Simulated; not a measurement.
# What other settings do to the phonons of RbBr (Fm-3m), part 2 of 3

Wanted: the effect of changed and faulty phonon settings on RbBr (Fm-3m).

DFT LDA, scalar-relativistic, plane waves, norm-conserving pseudopotentials.

So far, highest frequency on the path or at a solved wavevector (cm⁻¹): step 3 (response at finite wavevector) 132.

The database entry behind the starting cell differs from later determinations by our own check (about 0.5 % short), so it need not match the best structure at ambient conditions.

**4. Test: a larger cell**

The change under test: a larger cell. A larger cell should soften most modes. Against the base run the input also has a 2×2×2 q mesh, its own field response in place of the typed tensors and a cap on SCF iterations.

File input.yaml:

```yaml
crystal:
  lattice:
    - [0.0, 3.5338930821, 3.5338930821]
    - [3.5338930821, 0.0, 3.5338930821]
    - [3.5338930821, 3.5338930821, 0.0]
  atoms:
    - { symbol: Rb, position: [0.0, 0.0, 0.0] }
    - { symbol: Br, position: [0.5, 0.5, 0.5] }
kpoints:
  mp_grid: { grid: [8, 8, 8] }
hamiltonian:
  xc: lda
  pseudopotentials: { kind: nc }
scf:
  occupations: { method: fixed }
  max_iter: 70
output:
  eigenvalues: true
phonons:
  method: dfpt
  dielectric: true
  rigid_motions: translations
  qmesh: [2, 2, 2]
  temperatures: { t_max: 1000, t_step: 50 }
  qpath:
    path:
      - [[0.0, 0.0, 0.0], [0.5, 0.0, 0.5], [0.625, 0.25, 0.625]]
      - [[0.375, 0.375, 0.75], [0.0, 0.0, 0.0], [0.5, 0.5, 0.5], [0.5, 0.25, 0.75], [0.5, 0.0, 0.5]]
    npoints: 10
```

Started as:

```
$ dft run input.yaml --threads 4 --pin off --max-ram 10240MiB --backend cpu --events-out ev --progress --plain --runs-dir out
```

Output:

```text
[...]
Crystal: 2 atoms, lattice volume = 88.265 Å³
Basis set: ecut = 598.650497 eV, 2891 PW (Γ), exchange–correlation on 80×80×80 points (8 copies of the dense FFT grid, shifted against one another)
Bands: 12, of which v1, the nominal top of the filled ones, is band 8 counted from 1 (7 counted from 0)
Symmetry: 48 space group operations
k-points: 59 of 512 (irreducible under 8 space group operations, time reversal used)
[...]
SCF iter   1: F=—  HF=-1171.135079 eV  |F-HF|=—  |Δ(HF+E_count)|=         —  Δρ=2.83e-2  dr2=1.39e0  ethr=3.10e-3  ⟨swp⟩=5.4  Hψ=4178  notcnv=0  defer=60
[...]
SCF iter   8: F=-1170.531615 eV  HF=-1170.531615 eV  |F-HF|=4.55e-12  |Δ(HF+E_count)|=   1.09e-9  Δρ=1.77e-7  dr2=1.39e-11  ethr=1.00e-12  ⟨swp⟩=10.3  Hψ=6191  notcnv=0
SCF 1 converged in 8 iterations: F = -1170.531615 eV  dr2 = 1.39e-11
[...]
SCF converged after 8 iterations
Free energy (F): -1170.531615 eV
[...]
Internal energy: -1170.531615 eV  (E = F + TS)
E sigma→0 (E₀):  -1170.531615 eV
Fermi energy:    0.387467 eV
[...]
--- Band table (eV; the first three rows and the last of 59) ---
  k-point 0: bands = [... 4 lower, -8.2269, 0.3875, 0.3875, 0.3875, 4.1310, 7.3966, 7.3966, 7.3966]
  k-point 1: bands = [... 4 lower, -8.2241, 0.2152, 0.3412, 0.3412, 4.4864, 7.2772, 7.5679, 7.5679]
  k-point 2: bands = [... 4 lower, -8.2172, -0.1286, 0.2341, 0.2341, 5.3332, 7.1724, 8.0602, 8.0602]
  k-point 58: bands = [... 4 lower, -8.2198, -0.0455, 0.0451, 0.0451, 7.0748, 7.0748, 7.9609, 8.3695]
[...]
ASR residual: 2.698e-4 → 0.000e0 eV/Å²; symmetrization residual: 1.123e-6 eV/Å²
  ASR residual per site (eV/Å²): 2.70e-4 1.57e-4
  Γ frequencies (cm⁻¹): 0.00 0.00 0.00 60.32 60.32 60.32
  ε∞ (high-frequency dielectric tensor):
        2.503330    -0.000000    -0.000000
        0.000000     2.503330    -0.000000
        0.000000    -0.000000     2.503330
  ε⁰ (static dielectric tensor: ions relaxed, cell fixed):
        7.542953     0.000000    -0.000000
        0.000000     7.542953    -0.000000
       -0.000000    -0.000000     7.542953
  ε⁰ − ε∞ (ionic part):
        5.039622     0.000000    -0.000000
        0.000000     5.039622     0.000000
       -0.000000     0.000000     5.039622
[...]
Born effective charges Z* (e; rows j = field, columns β = displacement):
    site 0:
         1.16538    0.00000   -0.00000
         0.00000    1.16538    0.00000
         0.00000   -0.00000    1.16538
    site 1:
        -1.16538   -0.00000    0.00000
         0.00000   -1.16538   -0.00000
         0.00000    0.00000   -1.16538
  Z* charge neutrality: 1.792e-5 e pre-enforcement
[...]
optical modes at Γ without the LO–TO term, one row a degenerate level:
      ω (cm⁻¹)  modes    IR ((D/Å)²/amu)
         60.32      3             2.2762
  optical modes at Γ + LO–TO along q̂ = [1.0000, 0.0000, 0.0000]:
      ω (cm⁻¹)  modes    IR ((D/Å)²/amu)
         60.32      2             1.5175
        104.70      1             0.7587
  optical modes at Γ + LO–TO along q̂ = [0.0000, 1.0000, 0.0000]:
      ω (cm⁻¹)  modes    IR ((D/Å)²/amu)
         60.32      2             1.5175
        104.70      1             0.7587
  optical modes at Γ + LO–TO along q̂ = [0.0000, 0.0000, 1.0000]:
      ω (cm⁻¹)  modes    IR ((D/Å)²/amu)
         60.32      2             1.5175
        104.70      1             0.7587
--- Phonons (arbitrary-q DFPT): 3 irreducible q on the 2×2×2 mesh ---
[...]
interpolated dispersion: 63 rows × 6 modes
[...]
```

The job ended after 24 s (4 threads of Arm Neoverse V2, shared host; peak memory 0.82 GiB).

The run finished. A setting was moved off its sound value on purpose, so it serves as a test and not as the result.

The fault put into the input: a cell 6 % too long on each side.

**5. Test: coarser exchange-correlation grid**

The change under test: coarser exchange-correlation grid. A coarse grid for exchange and correlation breaks translation symmetry slightly, which shows in the acoustic modes. Against the base run the input also has a 2×2×2 q mesh and its own field response in place of the typed tensors.

input.yaml, the sections that differ from step 4:

```yaml
crystal:
  lattice:
    - [0.0, 3.3338613982, 3.3338613982]
    - [3.3338613982, 0.0, 3.3338613982]
    - [3.3338613982, 3.3338613982, 0.0]
  atoms:
    - { symbol: Rb, position: [0.0, 0.0, 0.0] }
    - { symbol: Br, position: [0.5, 0.5, 0.5] }
scf:
  occupations: { method: fixed }
basis:
  xc_grid: 1
# kpoints, hamiltonian, output, phonons: as in step 4
```

Output:

```text
[...]
Crystal: 2 atoms, lattice volume = 74.109 Å³
Basis set: ecut = 598.650497 eV, 2445 PW (Γ)
Bands: 12, of which v1, the nominal top of the filled ones, is band 8 counted from 1 (7 counted from 0)
Symmetry: 48 space group operations
k-points: 59 of 512 (irreducible under 8 space group operations, time reversal used)
[...]
SCF iter   1: F=—  HF=-1171.225694 eV  |F-HF|=—  |Δ(HF+E_count)|=         —  Δρ=3.01e-2  dr2=1.30e0  ethr=3.10e-3  ⟨swp⟩=5.1  Hψ=4176  notcnv=0  defer=34
[...]
SCF iter   8: F=-1170.640232 eV  HF=-1170.640232 eV  |F-HF|=5.68e-12  |Δ(HF+E_count)|=  2.44e-10  Δρ=1.83e-7  dr2=1.14e-11  ethr=1.00e-12  ⟨swp⟩=10.5  Hψ=6397  notcnv=0
SCF 1 converged in 8 iterations: F = -1170.640232 eV  dr2 = 1.14e-11
[...]
SCF converged after 8 iterations
Free energy (F): -1170.640232 eV
[...]
Internal energy: -1170.640232 eV  (E = F + TS)
E sigma→0 (E₀):  -1170.640232 eV
Fermi energy:    1.569986 eV
[...]
--- Band table (eV; the first three rows and the last of 59) ---
  k-point 0: bands = [... 4 lower, -6.7082, 1.5700, 1.5700, 1.5700, 5.7278, 8.6195, 8.6195, 8.6195]
  k-point 1: bands = [... 4 lower, -6.6983, 1.3337, 1.4965, 1.4965, 6.1603, 8.5104, 8.8235, 8.8235]
  k-point 2: bands = [... 4 lower, -6.6743, 0.8710, 1.3292, 1.3292, 7.1291, 8.4997, 9.4111, 9.4111]
  k-point 58: bands = [... 4 lower, -6.6802, 0.9558, 1.1859, 1.1859, 8.4318, 8.4318, 9.8855, 10.2818]
[...]
ASR residual: 2.185e-4 → 0.000e0 eV/Å²; symmetrization residual: 2.082e-6 eV/Å²
  ASR residual per site (eV/Å²): 9.27e-6 2.18e-4
  Γ frequencies (cm⁻¹): 0.00 0.00 0.00 99.43 99.43 99.43
  ε∞ (high-frequency dielectric tensor):
        2.730632     0.000000     0.000000
        0.000000     2.730632    -0.000000
        0.000000     0.000000     2.730632
  ε⁰ (static dielectric tensor: ions relaxed, cell fixed):
        4.850833     0.000000    -0.000000
        0.000000     4.850833     0.000000
       -0.000000     0.000000     4.850833
  ε⁰ − ε∞ (ionic part):
        2.120201    -0.000000    -0.000000
       -0.000000     2.120201     0.000000
       -0.000000     0.000000     2.120201
[...]
Born effective charges Z* (e; rows j = field, columns β = displacement):
    site 0:
         1.14182    0.00000   -0.00000
        -0.00000    1.14182   -0.00000
        -0.00000   -0.00000    1.14182
    site 1:
        -1.14182   -0.00000    0.00000
         0.00000   -1.14182    0.00000
         0.00000    0.00000   -1.14182
  Z* charge neutrality: 3.943e-5 e pre-enforcement
[...]
optical modes at Γ without the LO–TO term, one row a degenerate level:
      ω (cm⁻¹)  modes    IR ((D/Å)²/amu)
         99.43      3             2.1851
  optical modes at Γ + LO–TO along q̂ = [1.0000, 0.0000, 0.0000]:
      ω (cm⁻¹)  modes    IR ((D/Å)²/amu)
         99.43      2             1.4567
        132.53      1             0.7284
  optical modes at Γ + LO–TO along q̂ = [0.0000, 1.0000, 0.0000]:
      ω (cm⁻¹)  modes    IR ((D/Å)²/amu)
         99.43      2             1.4567
        132.53      1             0.7284
  optical modes at Γ + LO–TO along q̂ = [0.0000, 0.0000, 1.0000]:
      ω (cm⁻¹)  modes    IR ((D/Å)²/amu)
         99.43      2             1.4567
        132.53      1             0.7284
--- Phonons (arbitrary-q DFPT): 3 irreducible q on the 2×2×2 mesh ---
[...]
interpolated dispersion: 63 rows × 6 modes
[...]
```

Elapsed: 30 s, on 4 threads; peak memory 1 GiB.

This step gave:

```yaml
sum_rule_residual_before_enforcement: 2.18e-4 eV/Å²
miss_of_the_charge_sum_rule: 3.94e-5 e
mean_frequency: 76.5 cm⁻¹
logarithmic_mean_frequency: 71.3 cm⁻¹
lowest_mode_on_the_q_mesh_acoustic_modes_at_gamma_apart: 30.01 cm⁻¹
vibrational_entropy_at_300_k: 51.86 J/(mol atoms K)
```

Frequencies (cm⁻¹) solved at each irreducible wavevector; negative means imaginary. Frequencies by wavevector, by row:

```
q in reciprocal lattice units  star  mode 1  mode 2  mode 3  mode 4  mode 5  mode 6
                        0 0 0     1       0       0       0    99.4    99.4    99.4
                     0 0 -0.5     4      72      72    76.9    76.9    93.1   100.7
                  0 -0.5 -0.5     3      30      30    56.7     102     102     105
```

Without the LO-TO term. Patterns of degenerate modes are one choice out of their space. Modes at Γ, with each element's share of the kinetic energy:

| mode | frequency (cm⁻¹) | symmetry | Rb % | Br % |
| --- | --- | --- | --- | --- |
| 1 | 0.0 | acoustic | 52 | 48 |
| 2 | 0.0 | acoustic | 52 | 48 |
| 3 | 0.0 | acoustic | 52 | 48 |
| 4 | 99.4 | T1u | 48 | 52 |
| 5 | 99.4 | T1u | 48 | 52 |
| 6 | 99.4 | T1u | 48 | 52 |

With coarser exchange-correlation grid the modes at Γ move by less than 0.1 cm⁻¹.

**6. Test: a typed displacement of 0.0005 Å**

The change under test: a typed displacement of 0.0005 Å. A short step drowns in force noise and a long one picks up anharmonic terms. Against the base run the input also has finite displacements, to which this key belongs, in place of linear response, in a 2×2×2 supercell and no typed dielectric and Born tensors.

input.yaml, as its differences from that of step 5:

```diff
@@ -18,6 +18,4 @@
 phonons:
-  method: dfpt
-  dielectric: true
-  rigid_motions: translations
-  qmesh: [2, 2, 2]
+  method: fd
+  supercell: [2, 2, 2]
   temperatures: { t_max: 1000, t_step: 50 }
@@ -28,3 +26,2 @@
     npoints: 10
-basis:
-  xc_grid: 1
+  amplitude: 0.0005
```

Output:

```text
[...]
Crystal: 16 atoms, lattice volume = 592.874 Å³
Basis set: ecut = 598.650497 eV, 19747 PW (Γ)
Bands: 80, of which v1, the nominal top of the filled ones, is band 64 counted from 1 (63 counted from 0)
Symmetry: 384 space group operations
k-points: 8 of 64
[...]
SCF iter   1: F=—  HF=-9365.121854 eV  |F-HF|=—  |Δ(HF+E_count)|=         —  Δρ=1.99e-9  dr2=1.52e-14  ethr=1.00e-12  ⟨swp⟩=3.0  Hψ=1599  notcnv=0
[...]
SCF iter   2: F=-9365.121854 eV  HF=-9365.121854 eV  |F-HF|=5.46e-12  |Δ(HF+E_count)|=  7.28e-12  Δρ=1.08e-9  dr2=5.06e-15  ethr=1.00e-12  ⟨swp⟩=3.1  Hψ=1533  notcnv=0
SCF 1 converged in 2 iterations: F = -9365.121854 eV  dr2 = 5.06e-15
Crystal: 2 atoms, lattice volume = 74.109 Å³
Basis set: ecut = 598.650497 eV, 2445 PW (Γ), exchange–correlation on 80×80×80 points (8 copies of the dense FFT grid, shifted against one another)
Bands: 12, of which v1, the nominal top of the filled ones, is band 8 counted from 1 (7 counted from 0)
Symmetry: 48 space group operations
k-points: 59 of 512 (irreducible under 8 space group operations, time reversal used)
[...]
iter 1 solved again at ethr=2.53e-6 eV; its pass at ethr=3.10e-3 eV (dr2=4.04e-4 eV) is discarded
SCF iter   1: F=—  HF=-1170.640231 eV  |F-HF|=—  |Δ(HF+E_count)|=         —  Δρ=1.43e-6  dr2=2.46e-9  ethr=2.53e-6  ⟨swp⟩=3.5  Hψ=6277  notcnv=0  defer=114
eigensolver tolerance schedule: the retry pair's looser diagonalisation over-reported the residual by 164415.85 of it (diagonalisation noise at an unbounded share of the residual, at the tolerance the schedule requests for it); recorded, not acted on — ethr = c·dr2/N_el stays at c = 1.0e-1
[...]
SCF iter   2: F=—  HF=-1170.640232 eV  |F-HF|=—  |Δ(HF+E_count)|=   6.56e-7  Δρ=1.42e-6  dr2=2.75e-9  ethr=1.54e-11  ⟨swp⟩=4.7  Hψ=2066  notcnv=0  defer=70
[...]
SCF iter   6: F=-1170.640232 eV  HF=-1170.640232 eV  |F-HF|=5.80e-11  |Δ(HF+E_count)|=  1.46e-11  Δρ=2.48e-7  dr2=7.36e-11  ethr=1.00e-12  ⟨swp⟩=1.5  Hψ=1019  notcnv=0
SCF 2 converged in 6 iterations: F = -1170.640232 eV  dr2 = 7.36e-11
[...]
Symmetry: 8 space group operations
k-points: 13 of 64 (time reversal used)
[...]
SCF iter   6: F=-9365.121854 eV  HF=-9365.121854 eV  |F-HF|=1.82e-12  |Δ(HF+E_count)|=    0.00e0  Δρ=4.69e-9  dr2=1.50e-13  ethr=1.00e-12  ⟨swp⟩=3.9  Hψ=4552  notcnv=0
SCF 3 converged in 6 iterations: F = -9365.121854 eV  dr2 = 1.50e-13
[...]
SCF iter   6: F=-9365.121854 eV  HF=-9365.121854 eV  |F-HF|=7.28e-12  |Δ(HF+E_count)|=    0.00e0  Δρ=3.01e-9  dr2=8.66e-14  ethr=1.00e-12  ⟨swp⟩=5.0  Hψ=4088  notcnv=0
SCF 4 converged in 6 iterations: F = -9365.121854 eV  dr2 = 8.66e-14
SCF converged after 2 iterations
Free energy (F): -9365.121854 eV
[...]
Internal energy: -9365.121854 eV  (E = F + TS)
E sigma→0 (E₀):  -9365.121854 eV
Fermi energy:    1.569984 eV
[...]
--- Band table (eV; the first three rows and the last of 8) ---
  k-point 0: bands = [... 60 lower, 1.4037, 1.5700, 1.5700, 1.5700, 5.7278, 6.7738, 6.7738, 6.7738, ... 12 higher]
  k-point 1: bands = [... 60 lower, 1.3605, 1.3605, 1.4965, 1.4965, 6.1603, 7.0462, 7.0462, 7.0462, ... 12 higher]
  k-point 2: bands = [... 60 lower, 1.3292, 1.3292, 1.3292, 1.3292, 7.1291, 7.1291, 7.7338, 7.7338, ... 12 higher]
  k-point 7: bands = [... 60 lower, 1.3994, 1.3994, 1.3994, 1.3994, 7.6106, 7.6106, 7.6106, 7.6106, ... 12 higher]
--- Phonons: 2 displaced members + reference (amplitude 0.0005 Å, Σ member SCF iterations 12) ---
  symmetry images taken by strict's conditions (phonons.symmetry_images: auto; settled by no image being taken that strict refuses); asymmetry of the core-correction force 2.9e-14 eV/Å at the most on a site, 3.4e-13 eV/Å summed over every site of the supercell
  ASR residual: 2.161e-4 → 0.000e0 eV/Å²; symmetrization residual: 1.871e-4 eV/Å²
  largest component of a force at the reference: 5.4e-29 eV/Å
  ASR residual per site (eV/Å²): 2.16e-4 1.50e-5
  Γ frequencies (cm⁻¹): 0.00 0.00 0.00 99.43 99.43 99.43
  Unit cell's response to a homogeneous field, on a k mesh of 8×8×8: 1 representative field direction (Σ response iterations 7)
  ε∞ (high-frequency dielectric tensor):
        2.730635    -0.000000    -0.000000
       -0.000000     2.730635    -0.000000
       -0.000000     0.000000     2.730635
  ε⁰ (static dielectric tensor): not given — the deck does not say what the cell's rigid motions are, and on a molecule in a box or a wire the rigid rotations would enter the sum over the modes at Γ. For a crystal or a slab, whose only rigid motions are the translations, set phonons.rigid_motions: translations.
  Born effective charges Z* (e; rows j = field, columns β = displacement):
    site 0:
         1.14182    0.00000   -0.00000
        -0.00000    1.14182   -0.00000
        -0.00000   -0.00000    1.14182
    site 1:
        -1.14182   -0.00000    0.00000
         0.00000   -1.14182    0.00000
         0.00000    0.00000   -1.14182
  Z* charge neutrality: 4.233e-5 e pre-enforcement
[...]
optical modes at Γ without the LO–TO term, one row a degenerate level:
      ω (cm⁻¹)  modes    IR ((D/Å)²/amu)
         99.43      3             2.1851
  optical modes at Γ + LO–TO along q̂ = [1.0000, 0.0000, 0.0000]:
      ω (cm⁻¹)  modes    IR ((D/Å)²/amu)
         99.43      2             1.4567
        132.53      1             0.7284
  optical modes at Γ + LO–TO along q̂ = [0.0000, 1.0000, 0.0000]:
      ω (cm⁻¹)  modes    IR ((D/Å)²/amu)
         99.43      2             1.4567
        132.53      1             0.7284
  optical modes at Γ + LO–TO along q̂ = [0.0000, 0.0000, 1.0000]:
      ω (cm⁻¹)  modes    IR ((D/Å)²/amu)
         99.43      2             1.4567
        132.53      1             0.7284
[...]
```

Wall time 34 s (4 threads); peak memory 2 GiB; 2.2 min of CPU time.

This step gave:

| Item | Value |
| --- | --- |
| atoms in the supercell | 16 |
| sum-rule residual before enforcement | 2.16e-4 eV/Å² |
| miss of the charge sum rule | 4.23e-5 e |

Without the LO-TO term. Patterns of degenerate modes are one choice out of their space. Modes at Γ, with each element's share of the kinetic energy:

| mode | frequency (cm⁻¹) | symmetry | Rb % | Br % |
| --- | --- | --- | --- | --- |
| 1 | 0.0 | acoustic | 52 | 48 |
| 2 | 0.0 | acoustic | 52 | 48 |
| 3 | 0.0 | acoustic | 52 | 48 |
| 4 | 99.4 | T1u | 48 | 52 |
| 5 | 99.4 | T1u | 48 | 52 |
| 6 | 99.4 | T1u | 48 | 52 |

With finite displacements and a typed displacement of 0.0005 Å in place of linear response, the modes at Γ move by less than 0.1 cm⁻¹.

(Continued in part 3 of 3.)

[Logs are printed without paths, hosts, clocks, repeated set-up lines and the standing remarks that a program may print on its own settings, such as how far it seeks lower states.]

[Hosts, paths, dates, database ids (printed as entryN), source tags and the programs' standing remarks are cut or masked in the printed files.]
